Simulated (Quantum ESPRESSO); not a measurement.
# ZnS: heat capacity C_V against temperature, fitted and tested on a withheld row

The database entry behind the starting cell differs from later determinations by our own check (about 0.1 % short), so it need not match the best structure at ambient conditions.

System: ZnS, 1 Zn and 1 S in the cell, space group F-43m. Cell as run: a = 3.852, b = 3.852, c = 3.852 Å, angles 60.0, 60.0, 60.0°, 2 atoms. From the study “ZnS (F-43m): from the cell to the phonon bands”.

Method: DFT PBE, scalar-relativistic, plane waves, PseudoDojo norm-conserving pseudopotentials (Quantum ESPRESSO 7.5). Settings shared by all rows: cutoff 92 Ry, 10×10×10 k-mesh, fixed occupations, 2×2×2 q-mesh, acoustic sum rule “simple”, DOS mesh 14×14×14. These are harmonic frequencies at zero temperature: anharmonic shifts and linewidths and thermal expansion are left out. The q mesh stands for a supercell only 7.7 Å across, so branches between the solved wavevectors are rough.

Harmonic thermodynamic functions per atom, summed over the density of states scaled to three modes an atom; melting is ignored.

Computed values, one withheld:

| temperature (K) | heat capacity C_V (J/mol-atom/K) |
| --- | --- |
| 0 | 0.00 |
| 50 | 6.12 |
| 100 | 13.34 |
| 200 | 20.48 |
| 300 | 22.75 |
| 400 | 23.67 |
| 500 | ? |
| 600 | 24.36 |
| 700 | 24.51 |
| 800 | 24.61 |
| 900 | 24.68 |
| 1000 | 24.73 |

**Question.** Fit the rows given and predict the heat capacity C_V at temperature = 500 K.

**Law.** At high temperature the harmonic heat capacity approaches 3R as C_V = 3R (1 − Θ²/20T² + b/T⁴), a parabola in 1/T², with Θ the second-moment Debye temperature. Only rows above 0.85 × 3R are used. In symbols, C_V = c0 + c1 w + c2 w², w = 10⁴/T², with heat capacity C_V in J/mol-atom/K.

**Fit.** Least squares on 7 rows gives c0 = 24.9377, c1 = -21.1099 and c2 = 12.817.

```
temperature (K)         w  computed     fit  computed − fit
            300   0.11111     22.75  22.750           0.000
            400    0.0625     23.67  23.668           0.002
            600  0.027778     24.36  24.361          -0.001
            700  0.020408     24.51  24.512          -0.002
            800  0.015625     24.61  24.611          -0.001
            900  0.012346     24.68  24.679           0.001
           1000      0.01     24.73  24.728           0.002
```

The intercept, 24.94, stands against 3R = 24.94 J/(mol K). From the linear term, Θ = √(−20 × 10⁴ c1 / c0) = 411 K.

**Prediction.** At temperature = 500 K, w = 0.04, so the law predicts 24.114 J/mol-atom/K. The computed value is 24.11 J/mol-atom/K, within one unit of its last digit of the prediction. The row lies between fitted rows, so this is an interpolation. The miss is of the size of the rounding of the printed values.

Wall times in the study that this comes from, which may hold more runs than are used here (PBE, ZnS, 2 atoms, k-mesh 10×10×10, cutoff 92 Ry), on shared hosts:

| program | run | q-mesh | hardware | wall time |
| --- | --- | --- | --- | --- |
| Quantum ESPRESSO's pw.x | SCF | – | 4 MPI ranks of Arm Neoverse V1 | 18 s |
| Quantum ESPRESSO's ph.x | phonons by linear response | 2×2×2 | 4 MPI ranks of Arm Neoverse V1 | 38 min |
| Quantum ESPRESSO's matdyn.x | phonon density of states | 2×2×2 | 1 thread of Arm Neoverse V1 | 2.5 s |

Each time is that of one step. Some steps read the files of earlier runs, which need not all be listed here.

[Host names and launcher messages were left out of these logs when they were recorded.]

[Logs are printed without paths, hosts, clocks, repeated set-up lines and the standing remarks that a program may print on its own settings, such as how far it seeks lower states.]

[Hosts, paths, dates, database ids (printed as entryN), source tags and the programs' standing remarks are cut or masked in the printed files.]
